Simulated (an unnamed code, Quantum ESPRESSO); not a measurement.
# NaNO3 (R32): zone-centre phonons

Wanted: the vibrations of NaNO3 (R32) at Γ, by two programs.

Method: DFT LDA, scalar-relativistic, plane waves, GBRV ultrasoft pseudopotentials, in Quantum ESPRESSO 7.5.

### Step 1. Starting point

Symmetry: R32, No. 155, trigonal system. The conventional cell has a = 5.007 Å, b = 5.007 Å, c = 8.581 Å, α = 90.00°, β = 90.00°, γ = 120.00°. Nearest to Na lie 6 O at 2.38 Å. N has 3 O at 1.26 Å nearest. O has 1 N at 1.26 Å and 2 Na at 2.38 Å nearest. Farther neighbours and most contacts between anions are not listed.

### Step 2. A first look

Before anything dear is run, a loose run with smearing shows whether this is a metal and how far the cell is from rest.

Contents of probe.in:

```
&CONTROL
  calculation = 'scf'
  prefix      = 'x'
  outdir      = './tmp'
  pseudo_dir  = './pseudo'
  tprnfor     = .true.
  tstress     = .true.
  verbosity   = 'high'
/
&SYSTEM
  ibrav       = 0
  nat         = 5
  ntyp        = 3
  ecutwfc     = 45.0
  ecutrho     = 270.0
  occupations = 'smearing'
  smearing    = 'gaussian'
  degauss     = 0.01
/
&ELECTRONS
  conv_thr         = 1.0d-07
  mixing_beta      = 0.7
  electron_maxstep = 100
/
ATOMIC_SPECIES
 Na     22.9898  Na.upf
 N      14.0070  N.upf
 O      15.9990  O.upf
CELL_PARAMETERS angstrom
     2.503463410    1.445375280    2.860441930
    -2.503463410    1.445375280    2.860441930
     0.000000000   -2.890750550    2.860441930
ATOMIC_POSITIONS crystal
 Na     0.000000000   0.000000000   0.000000000
 N      0.500000000   0.500000000   0.500000000
 O      0.500000000   0.751431740   0.248568260
 O      0.248568260   0.500000000   0.751431740
 O      0.751431740   0.248568260   0.500000000
K_POINTS automatic
 6 6 6 0 0 0
```

Run with:

```
$ OMP_NUM_THREADS=1 mpirun -n 16 pw.x -nk 16 -in probe.in > probe.out
```

Log:

```text
[banners, grids, parts of the stress and lines that vanish by symmetry left out]
Program PWSCF v.7.5
     Message from routine setup:
     using ibrav=0 with symmetry is DISCOURAGED, use correct ibrav instead
[...]
kinetic-energy cutoff     =      45.0000  Ry
     charge density cutoff     =     270.0000  Ry
     scf convergence threshold =      1.0E-07
[...]
Exchange-correlation= SLA  PZ   NOGX NOGC
                           (   1   1   0   0   0   0   0)
[...]
6 Sym. Ops. (no inversion) found
[...]
(     0          1          0      )
                  (     0          0          1      )
[...]
( -0.0000000  1.0000000 -0.0000000 )
                  ( -0.0000000  0.0000000  1.0000000 )
[...]
(    -1          0          0      )
                  (     0          0         -1      )
[...]
(  0.8660254  0.5000000 -0.0000000 )
                  ( -0.0000000  0.0000000 -1.0000000 )
[...]
number of k points=    32  Gaussian smearing, width (Ry)=  0.0100
[...]
End of self-consistent calculation
[...]
the Fermi energy is     3.1096 ev
!    total energy              =    -212.05166601 Ry
[...]
convergence has been achieved in   8 iterations
[...]
atom    1 type  1   force =     0.00000000   -0.00000000   -0.00000000
     atom    2 type  2   force =    -0.00000000   -0.00000000   -0.00000000
     atom    3 type  3   force =     0.01024011   -0.01773640    0.00000000
     atom    4 type  3   force =     0.01024011    0.01773640   -0.00000000
     atom    5 type  3   force =    -0.02048023    0.00000000   -0.00000000
[...]
Total force =     0.035473     Total SCF correction =     0.000733
[...]
total   stress  (Ry/bohr**3)                   (kbar)     P=      -33.64
[...]
XML data file, charge density, pseudopotentials, collected wavefunctions

   JOB DONE.
```

Wall time 2.7 s (16 MPI ranks of Arm Neoverse V2, shared host); 40 s of CPU time.

This step gave:

```
volume per atom   : 12.42 Å³
pressure          : -3.363 GPa
gap on the k-mesh : 2.783 eV
```

A gap of 2.8 eV opens on this mesh, so the crystal is taken as an insulator; the start stands at -3.4 GPa.

### Step 3. Relaxing the cell and atoms

The relaxation runs at a cutoff a fifth above that of the response, since stress converges more slowly with the basis than frequencies do. Forces and stress are brought to rest with tight thresholds.

Contents of relax.in:

```
&CONTROL
  calculation   = 'vc-relax'
  prefix        = 'x'
  outdir        = './tmp'
  pseudo_dir    = './pseudo'
  tprnfor       = .true.
  tstress       = .true.
  forc_conv_thr = 2.0d-05
  etot_conv_thr = 1.0d-07
  nstep         = 40
/
&SYSTEM
  ibrav       = 0
  nat         = 5
  ntyp        = 3
  ecutwfc     = 54
  ecutrho     = 324.0
  occupations = 'fixed'
  nbnd        = 18
/
&ELECTRONS
  conv_thr         = 1.0d-11
  mixing_beta      = 0.7
  electron_maxstep = 100
/
&IONS
/
&CELL
  press_conv_thr = 0.2
/
ATOMIC_SPECIES
 Na     22.9898  Na.upf
 N      14.0070  N.upf
 O      15.9990  O.upf
CELL_PARAMETERS angstrom
     2.503463410    1.445375280    2.860441930
    -2.503463410    1.445375280    2.860441930
     0.000000000   -2.890750550    2.860441930
ATOMIC_POSITIONS crystal
 Na     0.000000000   0.000000000   0.000000000
 N      0.500000000   0.500000000   0.500000000
 O      0.500000000   0.751431740   0.248568260
 O      0.248568260   0.500000000   0.751431740
 O      0.751431740   0.248568260   0.500000000
K_POINTS automatic
 6 6 6 0 0 0
```

Run with:

```
$ OMP_NUM_THREADS=1 mpirun -n 16 pw.x -nk 16 -in relax.in > relax.out
```

Log:

```text
[banners, grids, parts of the stress and lines that vanish by symmetry left out]
[banner, memory and clock lines left out]
Program PWSCF v.7.5

[...]
kinetic-energy cutoff     =      54.0000  Ry
     charge density cutoff     =     324.0000  Ry
     scf convergence threshold =      1.0E-11
[...]
energy convergence thresh.=      1.0E-07
     force convergence thresh. =      2.0E-05
     press convergence thresh. =      2.0E-01
     Exchange-correlation= SLA  PZ   NOGX NOGC
                           (   1   1   0   0   0   0   0)
[...]
6 Sym. Ops. (no inversion) found
[...]
number of k points=    32
[...]
End of self-consistent calculation
[...]
highest occupied, lowest unoccupied level (ev):     1.5932    4.3761
!    total energy              =    -212.05395133 Ry
[...]
convergence has been achieved in  12 iterations
[...]
atom    1 type  1   force =     0.00000000    0.00000000    0.00000000
     atom    2 type  2   force =     0.00000000   -0.00000000   -0.00000000
     atom    3 type  3   force =     0.01074012   -0.01860243    0.00000000
     atom    4 type  3   force =     0.01074012    0.01860243   -0.00000000
     atom    5 type  3   force =    -0.02148024   -0.00000000   -0.00000000
     Total force =     0.037205     Total SCF correction =     0.000001
[...]
total   stress  (Ry/bohr**3)                   (kbar)     P=      -34.67
[...]
number of bfgs steps    =   0
[...]
CELL_PARAMETERS (angstrom)
[...]
ATOMIC_POSITIONS (crystal)
Na               0.0000000000       -0.0000000000       -0.0000000000
N                0.5000000000        0.5000000000        0.5000000000
O                0.5000000000        0.7491615144        0.2508384856
O                0.2508384856        0.5000000000        0.7491615144
[...]
New effective cutoffs (rho, wfc):  328.16   54.79
[...]
End of self-consistent calculation
[...]
highest occupied, lowest unoccupied level (ev):     1.8107    4.7050
!    total energy              =    -212.05403164 Ry
[...]
convergence has been achieved in  10 iterations
[...]
atom    1 type  1   force =     0.00000000   -0.00000000   -0.00000000
     atom    2 type  2   force =     0.00000000   -0.00000000   -0.00000000
     atom    3 type  3   force =    -0.01716697    0.02973406   -0.00000000
     atom    4 type  3   force =    -0.01716697   -0.02973406    0.00000000
     atom    5 type  3   force =     0.03433393    0.00000000    0.00000000
[...]
number of bfgs steps    =  12
[...]
highest occupied, lowest unoccupied level (ev):     2.0402    4.8852
!    total energy              =    -212.05592021 Ry
[...]
convergence has been achieved in   8 iterations
[...]
Total force =     0.000130     Total SCF correction =     0.000002
[...]
total   stress  (Ry/bohr**3)                   (kbar)     P=        0.03
[...]
number of bfgs steps    =  13
[...]
small trust_radius: resetting bfgs history
[...]
New effective cutoffs (rho, wfc):  342.86   57.49
[...]
End of self-consistent calculation
[...]
highest occupied, lowest unoccupied level (ev):     2.0398    4.8845
!    total energy              =    -212.05592021 Ry
[...]
convergence has been achieved in   6 iterations
[...]
atom    3 type  3   force =     0.00003632   -0.00006291    0.00000000
     atom    4 type  3   force =     0.00003632    0.00006291   -0.00000000
     atom    5 type  3   force =    -0.00007264   -0.00000000   -0.00000000
     Total force =     0.000126     Total SCF correction =     0.000001
[...]
total   stress  (Ry/bohr**3)                   (kbar)     P=       -0.09
[...]
number of bfgs steps    =  14
[...]
resetting bfgs history
     Message from routine bfgs:
[...]
CELL_PARAMETERS (angstrom)
[...]
ATOMIC_POSITIONS (crystal)
[...]
New effective cutoffs (rho, wfc):  342.86   57.49
[...]
End of self-consistent calculation
[...]
highest occupied, lowest unoccupied level (ev):     2.0398    4.8845
!    total energy              =    -212.05592021 Ry
[...]
convergence has been achieved in   1 iterations
[...]
atom    1 type  1   force =    -0.00000000    0.00000000    0.00000000
     atom    2 type  2   force =    -0.00000000   -0.00000000   -0.00000000
     atom    3 type  3   force =     0.00003649   -0.00006321    0.00000000
     atom    4 type  3   force =     0.00003649    0.00006321   -0.00000000
     atom    5 type  3   force =    -0.00007299   -0.00000000   -0.00000000
     Total force =     0.000126     Total SCF correction =     0.000000
[...]
total   stress  (Ry/bohr**3)                   (kbar)     P=       -0.09
[...]
Message from routine bfgs:
[...]
bfgs failed after  16 scf cycles and  14 bfgs steps, convergence not achieved
[...]
End of BFGS Geometry Optimization
     Final enthalpy           =    -212.0559202078 Ry
     File ./tmp/x.bfgs deleted, as requested
[...]
CELL_PARAMETERS (angstrom)
[...]
ATOMIC_POSITIONS (crystal)
[...]
O                0.2477083837        0.5000000000        0.7522916163
O                0.7522916163        0.2477083837        0.5000000000
[...]
XML data file, charge density, pseudopotentials, collected wavefunctions
```

The job ended after 29 s (16 MPI ranks).

The run stopped without converging: the BFGS search stopped short of its thresholds.

Forces and stress had fallen to the noise beside the minimum, so the last cell was taken on.

Over 16 steps the volume went from 12.42 to 11.76 Å³ an atom and the energy fell by 5.36 meV an atom.

### Step 4. Self-consistent run for the response

Perturbation theory inherits every error of the wavefunctions, so the threshold is set near the limit of the arithmetic. With a gap, occupations are fixed, which also allows the response to an electric field.

Contents of scf.in:

```
&CONTROL
  calculation = 'scf'
  prefix      = 'x'
  outdir      = './tmp'
  pseudo_dir  = './pseudo'
  tprnfor     = .true.
  tstress     = .true.
/
&SYSTEM
  ibrav       = 0
  nat         = 5
  ntyp        = 3
  ecutwfc     = 45.0
  ecutrho     = 270.0
  occupations = 'fixed'
  nbnd        = 18
/
&ELECTRONS
  conv_thr         = 1.0d-12
  mixing_beta      = 0.7
  electron_maxstep = 100
/
ATOMIC_SPECIES
 Na     22.9898  Na.upf
 N      14.0070  N.upf
 O      15.9990  O.upf
CELL_PARAMETERS angstrom
     2.475559591    1.429264998    2.770394810
    -2.475559591    1.429264998    2.770394810
     0.000000000   -2.858529991    2.770394813
ATOMIC_POSITIONS crystal
 Na     0.000000000   0.000000000   0.000000000
 N      0.500000000   0.500000000   0.500000000
 O      0.500000000   0.752291616   0.247708384
 O      0.247708384   0.500000000   0.752291616
 O      0.752291616   0.247708384   0.500000000
K_POINTS automatic
 6 6 6 0 0 0
```

Run with:

```
$ OMP_NUM_THREADS=1 mpirun -n 16 pw.x -nk 16 -in scf.in > scf.out
```

Log:

```text
[banners, grids, parts of the stress and lines that vanish by symmetry left out]
[banner, memory and clock lines left out]
Program PWSCF v.7.5

[...]
kinetic-energy cutoff     =      45.0000  Ry
     charge density cutoff     =     270.0000  Ry
     scf convergence threshold =      1.0E-12
[...]
Exchange-correlation= SLA  PZ   NOGX NOGC
                           (   1   1   0   0   0   0   0)
[...]
6 Sym. Ops. (no inversion) found
[...]
number of k points=    32
[...]
End of self-consistent calculation
[...]
highest occupied, lowest unoccupied level (ev):     2.0415    4.8868
!    total energy              =    -212.05321839 Ry
[...]
convergence has been achieved in  13 iterations
[...]
atom    1 type  1   force =     0.00000000    0.00000000    0.00000000
     atom    2 type  2   force =    -0.00000000    0.00000000    0.00000000
     atom    3 type  3   force =    -0.00049437    0.00085627   -0.00000000
     atom    4 type  3   force =    -0.00049437   -0.00085627    0.00000000
     atom    5 type  3   force =     0.00098874   -0.00000000    0.00000000
     Total force =     0.001713     Total SCF correction =     0.000002
[...]
total   stress  (Ry/bohr**3)                   (kbar)     P=        0.64
[...]
XML data file, charge density, pseudopotentials, collected wavefunctions
```

It took 3.2 s on 16 MPI ranks; 49 s of CPU time.

This step gave:

| Property | Result |
| --- | --- |
| volume per atom | 11.76 Å³ |
| pressure | 0.06367 GPa |
| gap on the k-mesh | 2.845 eV |

The cell stands at 0.064 GPa, close enough for phonons.

[end of part 1 of 4]

[Host names and launcher messages were left out of these logs when they were recorded.]

[Logs are printed without paths, hosts, clocks, repeated set-up lines and the standing remarks that a program may print on its own settings, such as how far it seeks lower states.]

[Hosts, paths, dates, database ids (printed as entryN), source tags and the programs' standing remarks are cut or masked in the printed files.]
